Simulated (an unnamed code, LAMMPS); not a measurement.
**Liquid dimethyl carbonate at 340 K (96 atoms): cost and accuracy of settings**

One fixed geometry of liquid dimethyl carbonate at 340 K (96 atoms) is solved on a ladder of settings. A setting counts as converged where the r.m.s. difference of forces stays under 1 % of the r.m.s. force.

Method: Kohn-Sham DFT, PBE+D4, PAW (set soft_2), plane waves, in the unnamed code.

### 1. The starting structure

The cell holds 96 atoms: 24 C, 24 O and 48 H. Its edges and angles: a = 10.380 Å, b = 10.380 Å, c = 10.380 Å, α = 90.0°, β = 90.0°, γ = 90.0°. 8 dimethyl carbonate placed at random, at 1.07 g/cm³; overlaps pushed apart, then 10 ps at 490 K with MMFF94 bonds, angles, torsions, charges and radii (Halgren, J. Comput. Chem. 17, 490 (1996)) in harmonic and 12-6 forms. Snapshot after 20 ps at 340 K and fixed volume.

Limits known from the start: The network of contacts between molecules at the start is that of the classical potential that made the cell, and needn't be the one that DFT or experiment would give. The density was typed from a rule of thumb and may lie off the real one at this temperature. Only the Γ point is sampled, in a cell whose shortest periodic width is 10 Å.

### 2. How the cell was made

A classical potential supplies the starting structure, since it reaches far longer times than DFT.

This step: classical MD, MMFF94 bonds, angles, torsions, charges and radii (Halgren, J. Comput. Chem. 17, 490 (1996)) in harmonic and 12-6 forms (LAMMPS 22 Jul 2025 - Update 4).

Input file in.lmp:

```
# liquid dimethyl carbonate
units real
atom_style full
boundary p p p
bond_style harmonic
angle_style harmonic
dihedral_style opls
improper_style harmonic
special_bonds lj 0 0 0.5 coul 0 0 0.75
read_data data.lmp
neigh_modify delay 0 every 1 check yes one 4000
comm_modify cutoff 12.0
timestep 0.5
thermo_style custom step time temp pe press density
thermo_modify norm yes
# push overlapping molecules apart
pair_style soft 2.6
pair_coeff * * 0.0
variable a equal ramp(1,60)
fix ad all adapt 1 pair soft a * * v_a
velocity all create 490 618257 mom yes dist gaussian
fix lim all nve/limit 0.03
fix lan all langevin 490 490 50 618258 zero yes
thermo 1000
run 3000 post no
unfix ad
pair_style lj/cut/coul/long 9.0
pair_modify mix arithmetic tail yes
pair_coeff 1 1 0.0678 3.3680   # C
pair_coeff 2 2 0.0763 3.0430   # O
pair_coeff 3 3 0.0678 3.4070   # C
pair_coeff 4 4 0.0763 2.9870   # O
pair_coeff 5 5 0.0216 2.5400   # H
kspace_style pppm 1.0e-4
# [... 17 lines left out ...]
compute msd all msd com yes
thermo 5000
fix md all nvt temp 340 340 100
run 20000 post no
print "== T340: mean square displacement over the hold $(c_msd[4]:%.2f) A^2"
unfix md
uncompute msd
write_dump all custom T340.dump id type xs ys zs modify sort id
```

Started as:

```console
$ lmp -in in.lmp -log none -nocite
```

Numbers of over 12 decimals in the logs are rounded to 6 here.

What it wrote:

```text
LAMMPS (22 Jul 2025 - Update 4)
Reading data file ...
  orthogonal box = (0 0 0) to (10.37986 10.37986 10.37986)
  96 atoms
  orthogonal box = (0 0 0) to (10.37986 10.37986 10.37986)
  88 bonds
  136 angles
  80 dihedrals
  8 impropers
   Step          Time           Temp          PotEng         Press         Density
         0   0              490            0.50399987     4249.0915      1.0699988
      1000   500            577.84997      1.5489426      31549.611      1.0699988
      2000   1000           487.22321      1.7264422      23818.28       1.0699988
      3000   1500           434.6521       1.6210633      7878.0328      1.0699988
[... 29 lines left out ...]
   Step          Time           Temp          PotEng         Press         Density
[... 4 lines left out ...]
   Step          Time           Temp          PotEng         Press         Density
[... 2 lines left out ...]
     25000   24000          396.06853     -2.8866663      3843.7383      1.0699988
     30000   29000          322.25046     -2.7444453      10064.244      1.0699988
     35000   34000          319.14565     -2.8457609      14645.558      1.0699988
     37000   36000          311.49635     -2.8317177     -5144.0026      1.0699988
== T340: mean square displacement over the hold 11.61 A^2
```

The input also reads data.lmp (atoms, bonds and types; not printed here).

### 3. Plane-wave single point

The first run fixes the reference, at a cutoff of 420 eV.

Input file input.yaml:

```yaml
crystal:
  lattice:
    - [10.37986, 0.0, 0.0]
    - [0.0, 10.37986, 0.0]
    - [0.0, 0.0, 10.37986]
  atoms:
    - { symbol: C, position: [0.46831, 0.33283, 0.77615] }
    - { symbol: O, position: [0.36983, 0.33309, 0.68105] }
    - { symbol: C, position: [0.32774, 0.45617, 0.65009] }
    - { symbol: O, position: [0.37544, 0.55445, 0.69903] }
    - { symbol: O, position: [0.23265, 0.44798, 0.56087] }
    - { symbol: C, position: [0.20665, 0.57559, 0.51684] }
    - { symbol: H, position: [0.49219, 0.23503, 0.80183] }
    - { symbol: H, position: [0.4276, 0.3799, 0.8632] }
    - { symbol: H, position: [0.55982, 0.37802, 0.74644] }
    - { symbol: H, position: [0.2789, 0.64838, 0.53508] }
    - { symbol: H, position: [0.11288, 0.60559, 0.55907] }
    - { symbol: H, position: [0.20109, 0.57022, 0.40915] }
    - { symbol: C, position: [0.64922, 0.57242, 0.0122] }
    - { symbol: O, position: [0.58151, 0.60542, 0.12276] }
    - { symbol: C, position: [0.4857, 0.69911, 0.10887] }
    - { symbol: O, position: [0.45297, 0.75041, 0.01078] }
    - { symbol: O, position: [0.43638, 0.71581, 0.23119] }
    - { symbol: C, position: [0.39776, 0.84085, 0.23023] }
    - { symbol: H, position: [0.67083, 0.46884, 0.02732] }
    - { symbol: H, position: [0.7358, 0.62095, 0.99726] }
    - { symbol: H, position: [0.58485, 0.57536, 0.93122] }
    - { symbol: H, position: [0.36674, 0.8697, 0.33147] }
    - { symbol: H, position: [0.31314, 0.84708, 0.16499] }
    - { symbol: H, position: [0.47702, 0.91004, 0.20508] }
    - { symbol: C, position: [0.8322, 0.7954, 0.71097] }
    - { symbol: O, position: [0.73433, 0.83414, 0.8006] }
    - { symbol: C, position: [0.7733, 0.94525, 0.86491] }
    - { symbol: O, position: [0.8636, 0.01467, 0.84563] }
    - { symbol: O, position: [0.6931, 0.96286, 0.9692] }
    - { symbol: C, position: [0.73447, 0.06851, 0.04682] }
    - { symbol: H, position: [0.81362, 0.68611, 0.67937] }
    - { symbol: H, position: [0.93116, 0.81574, 0.7357] }
    - { symbol: H, position: [0.81389, 0.84955, 0.62429] }
    - { symbol: H, position: [0.68006, 0.07175, 0.13223] }
    - { symbol: H, position: [0.72341, 0.15982, 0.99686] }
    - { symbol: H, position: [0.8403, 0.06588, 0.06624] }
    - { symbol: C, position: [0.89967, 0.38227, 0.75836] }
    - { symbol: O, position: [0.91358, 0.5087, 0.81037] }
    - { symbol: C, position: [0.03127, 0.52974, 0.87066] }
    - { symbol: O, position: [0.12829, 0.46214, 0.87648] }
    - { symbol: O, position: [0.03342, 0.64942, 0.92419] }
    - { symbol: C, position: [0.16215, 0.68686, 0.95146] }
    - { symbol: H, position: [0.80307, 0.37229, 0.72428] }
    - { symbol: H, position: [0.93064, 0.31565, 0.8298] }
    - { symbol: H, position: [0.96686, 0.3793, 0.67649] }
    - { symbol: H, position: [0.21157, 0.66918, 0.85951] }
    - { symbol: H, position: [0.20055, 0.64049, 0.03856] }
    - { symbol: H, position: [0.16569, 0.78998, 0.95939] }
    - { symbol: C, position: [0.58744, 0.64314, 0.4803] }
    - { symbol: O, position: [0.62493, 0.51892, 0.42191] }
    - { symbol: C, position: [0.75228, 0.49355, 0.40155] }
    - { symbol: O, position: [0.83629, 0.55093, 0.45492] }
    - { symbol: O, position: [0.76406, 0.38962, 0.31542] }
    - { symbol: C, position: [0.89443, 0.36646, 0.29122] }
    - { symbol: H, position: [0.65408, 0.72154, 0.44523] }
    - { symbol: H, position: [0.60592, 0.64916, 0.5847] }
    - { symbol: H, position: [0.48589, 0.66916, 0.46765] }
    - { symbol: H, position: [0.9414, 0.45064, 0.26372] }
    - { symbol: H, position: [0.91277, 0.29862, 0.20531] }
    - { symbol: H, position: [0.93963, 0.32646, 0.37328] }
    - { symbol: C, position: [0.11099, 0.10632, 0.92365] }
    - { symbol: O, position: [0.23698, 0.12511, 0.9746] }
    - { symbol: C, position: [0.22086, 0.19775, 0.08628] }
    - { symbol: O, position: [0.12064, 0.233, 0.14291] }
    - { symbol: O, position: [0.34253, 0.2298, 0.1245] }
    - { symbol: C, position: [0.34077, 0.31873, 0.23302] }
    - { symbol: H, position: [0.07634, 0.2047, 0.89652] }
    - { symbol: H, position: [0.043, 0.07299, 0.99602] }
    - { symbol: H, position: [0.1213, 0.05203, 0.83997] }
    - { symbol: H, position: [0.43852, 0.3165, 0.27557] }
    - { symbol: H, position: [0.2686, 0.28693, 0.30216] }
    - { symbol: H, position: [0.32141, 0.41323, 0.19748] }
    - { symbol: C, position: [0.6812, 0.1294, 0.4856] }
    - { symbol: O, position: [0.58311, 0.11712, 0.58789] }
    - { symbol: C, position: [0.54558, 0.99195, 0.61037] }
    - { symbol: O, position: [0.57612, 0.90621, 0.53709] }
    - { symbol: O, position: [0.47297, 0.98465, 0.71871] }
    - { symbol: C, position: [0.41365, 0.86348, 0.73902] }
    [... 12 atom lines left out ...]
    - { symbol: H, position: [0.16143, 0.07926, 0.51116] }
    - { symbol: H, position: [0.24607, 0.93072, 0.48379] }
    - { symbol: H, position: [0.18039, 0.97978, 0.64163] }
    - { symbol: H, position: [0.88809, 0.80567, 0.17772] }
    - { symbol: H, position: [0.77778, 0.72822, 0.27358] }
    - { symbol: H, position: [0.93832, 0.68928, 0.28162] }
kpoints:
  mp_grid: { grid: [1, 1, 1] }
hamiltonian:
  xc: pbe
  dispersion: d4
scf:
  occupations: { method: fermi_dirac, width: 0.05 }
output:
  forces: true
  stress: true
  populations: true
  dos:
    method: { smearing: { sigma: 0.1 } }
    de: 0.1
    projected: { site_lists: { C: [C], H: [H], O: [O] } }
  eigenvalues: true
  write_density: true
  write_potential: true
  volumetric_format: npy
  elf: true
```

Started as:

```console
$ dft run input.yaml --threads 4 --pin off --max-ram 8192MiB --backend cpu --events-out ev --progress --plain --runs-dir out
```

What it wrote:

```text
Engine: dft, aarch64-unknown-linux-gnu
Pseudopotentials: kind: paw
Pseudopotential: C, paw, valence charge 4, recommended cutoff 420 eV (normal), C.paw
Pseudopotential: O, paw, valence charge 6, recommended cutoff 420 eV (normal), O.paw
Pseudopotential: H, paw, valence charge 1, recommended cutoff 420 eV (normal), H.paw
[... 5 lines on functional and potentials left out ...]
Crystal: 96 atoms, lattice volume = 1118.342 Å³
Basis set: ecut = 420 eV, 21879 PW (Γ), exchange–correlation on 144×144×144 points (8 copies of the dense FFT grid, shifted against one another)
Bands: 240, of which v1, the nominal top of the filled ones, is band 144 counted from 1 (143 counted from 0)
Symmetry: 1 space group operations
Space group: P1 (ITA 1), of the structure as read, at distance tolerance 1.0e-4 Å
k-points: 1
[... 7 lines on functional and potentials left out ...]
Initial density: superposition of atomic densities (neutral atoms: chi_scale 0, normalization atom), corrected by the library's trained network
Initial wavefunctions: pseudopotential atomic-orbital guess
Functional: x = pbe(κ = 0.804, μ = 0.219515), c = pbe(β = 0.066725)
SCF iter   1: F=—  HF=-20396.359117 eV  |F-HF|=—  |Δ(HF+E_count)|=         —  Δρ=4.63e-3  dr2=2.42e-1  ethr=1.77e-3  ⟨swp⟩=6.0  Hψ=1085  notcnv=0  defer=14
preconditioner: auto → Resta (q_TF=auto, 2.176 Å⁻¹)  ε∞=2.3  [insulator: Δε(μ)=5.638 eV  Ē_g=16.684 eV  σ=0.050 eV  W_gap=1.00  n_scr=178 (ndim 8)  ℏωp=18.8 eV  f_vac=0.301  D(μ)=0.00/eV (n_scr^D=0)  ε∞_Penn≈2.3]
SCF iter   2: F=—  HF=-20396.326736 eV  |F-HF|=—  |Δ(HF+E_count)|=   3.24e-2  Δρ=2.30e-3  dr2=5.59e-2  ethr=8.41e-5  ⟨swp⟩=2.0  Hψ=358  notcnv=0  defer=87
SCF iter   3: F=—  HF=-20396.332336 eV  |F-HF|=—  |Δ(HF+E_count)|=   5.60e-3  Δρ=1.42e-3  dr2=2.41e-2  ethr=1.94e-5  ⟨swp⟩=2.0  Hψ=305  notcnv=0  defer=87
SCF iter   4: F=—  HF=-20396.329370 eV  |F-HF|=—  |Δ(HF+E_count)|=   2.97e-3  Δρ=3.83e-4  dr2=2.13e-3  ethr=8.38e-6  ⟨swp⟩=2.0  Hψ=290  notcnv=0  defer=87
SCF iter   5: F=—  HF=-20396.329257 eV  |F-HF|=—  |Δ(HF+E_count)|=   1.13e-4  Δρ=1.81e-4  dr2=4.11e-4  ethr=7.40e-7  ⟨swp⟩=2.0  Hψ=280  notcnv=0  defer=87
SCF iter   6: F=—  HF=-20396.329205 eV  |F-HF|=—  |Δ(HF+E_count)|=   5.18e-5  Δρ=8.41e-5  dr2=6.76e-5  ethr=1.43e-7  ⟨swp⟩=2.0  Hψ=297  notcnv=0  defer=87
SCF iter   7: F=—  HF=-20396.330159 eV  |F-HF|=—  |Δ(HF+E_count)|=   9.54e-4  Δρ=2.56e-5  dr2=6.55e-6  ethr=2.35e-8  ⟨swp⟩=2.0  Hψ=362  notcnv=0  defer=87
SCF iter   8: F=—  HF=-20396.330160 eV  |F-HF|=—  |Δ(HF+E_count)|=   1.03e-6  Δρ=1.35e-5  dr2=1.84e-6  ethr=2.27e-9  ⟨swp⟩=2.0  Hψ=297  notcnv=0  defer=87
SCF iter   9: F=—  HF=-20396.330160 eV  |F-HF|=—  |Δ(HF+E_count)|=   6.46e-8  Δρ=4.02e-6  dr2=1.68e-7  ethr=6.39e-10  ⟨swp⟩=2.0  Hψ=297  notcnv=0  defer=87
SCF iter  10: F=-20396.330160 eV  HF=-20396.330160 eV  |F-HF|=3.12e-9  |Δ(HF+E_count)|=   2.47e-8  Δρ=1.62e-6  dr2=2.69e-8  ethr=3.47e-11  ⟨swp⟩=18.0  Hψ=2013  notcnv=0
SCF 1 converged in 10 iterations: F = -20396.330160 eV  dr2 = 2.69e-8
  greatest PAW one-centre occupation: 0.880 electrons in one spin orbital (limit 2), on the O atom at site 15 (counted from 0), in its partial waves of l = 0
WARN: The input density's exchange-correlation potential varies sharply where the density is thin. Do not read a vacuum level from v_tot or v_xc, or from such a field of the output density. On a cell that repeats whose density bears no net charge and no dipole along the vacuum's axis use v_es (v_loc + v_h of the components); [...]
SCF converged after 10 iterations
Free energy (F): -20396.330160 eV
Harris-Foulkes:  -20396.330160 eV  (|F-HF|=3.12e-9)
Internal energy: -20396.330160 eV  (E = F + TS)
E sigma→0 (E₀):  -20396.330160 eV
Fermi energy:    0.766891 eV
--- Per-component energies (eV) ---
  E_band       = -2635.716422
  E_kinetic    = 7034.606142
  E_local      = -25382.153998  (includes V_loc(G=0)·N_el)
  E_nonlocal   = 1886.915619
  E_hartree    = 9545.303116
  E_xc         = -3329.482562
  E_vxc        = -4207.709133  (∫ρ·V_xc dr)
  E_paw        = -6208.045166  (= ΣΔE_a)
  E_vpaw       = -1057.973301  (= ΣTr[D̂ρ^β])
  E_aug_tail   = -0.007613  (compensation charges beyond the density's cutoff)
  E_ewald      = -3939.479513
  E_disp       = -3.986186  (pairwise vdW)
  E_smearing   = -0.000000  (= −TS)
  E_closure    = 0.000000  (closes the sum)
  Σ components = -20396.330160   (vs F -20396.330160, Δ=0.00e0)
--- Forces (eV/Å), atoms counted from 1 ---
  atom   1  C     -0.01364652     0.52474060     1.21932293
  atom   2  O     -0.71498524     1.10207724    -1.07874927
  atom   3  C      1.64268880    -0.56801395     1.60606255
  atom   4  O     -1.03769002    -1.52988301    -0.98845047
  atom   5  O      1.53371704     0.50243404     0.94417242
  atom   6  C     -1.82558089     0.41946642    -1.91294939
  atom   7  H     -0.28023965    -0.68319817    -0.18669247
  atom   8  H      0.49177388    -0.00447296    -0.23377271
  atom   9  H     -0.39017738     0.28449984    -0.20203982
  atom  10  H      0.41994447    -0.10624768     0.54287170
  atom  11  H      0.34992150     0.02515434    -0.37394033
  atom  12  H     -0.38074097    -0.04315318     0.70769553
  atom  13  C     -1.17030807    -2.84422273    -0.35751418
  atom  14  O     -1.50141957     1.85420273     1.25737420
[...]
atom  95  H     -1.04720188     0.01641541     0.52996671
  atom  96  H      1.38480052    -1.97537975     0.04916877
  max |Σ_I F_I| component: 1.59e-4 eV/Å
--- Stress (GPa, compression-positive) ---
       -0.681808       0.169478       0.659712
        0.169478       0.351820      -1.254924
        0.659713      -1.254923      -0.253305
  P = ⅓ Tr σ = -0.1944 GPa (-1.944 kbar)
--- Band table (eV) ---
  k-point 0: bands = ["-24.0500", "-23.9480", "-23.8840", "-23.8085", [... 224 levels ...], "9.9224", "10.0150", "10.0585", "10.1172", "10.2428", "10.3249", "10.3558", "10.4174", "10.4752", "10.5058", "10.5550", "10.5825"]
--- Löwdin populations: 96 sites ---
  site symbol       q [e]
     0      C      4.2193
     1      O      6.2676
     2      C      3.3019
[...]
95      H      0.7771
  spilling = 0.013954 (of n_electrons = 288.000000)
```

It took 10 s on 4 threads of Arm Neoverse V2, shared host; peak memory 1.1 GiB.

In the SCF lines HF is the Harris–Foulkes energy and dr2 the Hartree energy of the density residual, in eV; the loop may stop once dr2 is under the threshold and the program's other checks hold. Hψ counts applications of the Hamiltonian.

The program notes that the exchange-correlation potential is rough where the density is thin.

Read from the output:

| Item | Value |
| --- | --- |
| free energy | -20396.3302 eV |
| free energy per atom | -212.4618 eV/atom |
| SCF cycles | 10 |
| pressure | -0.1944 GPa |
| r.m.s. force component | 0.971 eV/Å |
| longest force | 4.543 eV/Å |
| Fermi energy | 0.7669 eV |
| gap (highest filled to lowest empty level) | 5.499 eV |
| spilling of the projection | 0.01395 |

The r.m.s. force component of 0.97 eV/Å and the pressure of -0.19 GPa set the scale for the differences below.

(Part 1 of 4 ends here.)

[Logs are printed without paths, hosts, clocks, repeated set-up lines and the standing remarks that a program may print on its own settings, such as how far it seeks lower states.]

[Hosts, paths, dates, database ids (printed as entryN), source tags and the programs' standing remarks are cut or masked in the printed files.]

[The MMFF94 radii named for the starting cell were scaled by 0.96; in molecules described by MMFF94, hydrogen bound to N, O or S took a small fixed 12-6 site in their place.]
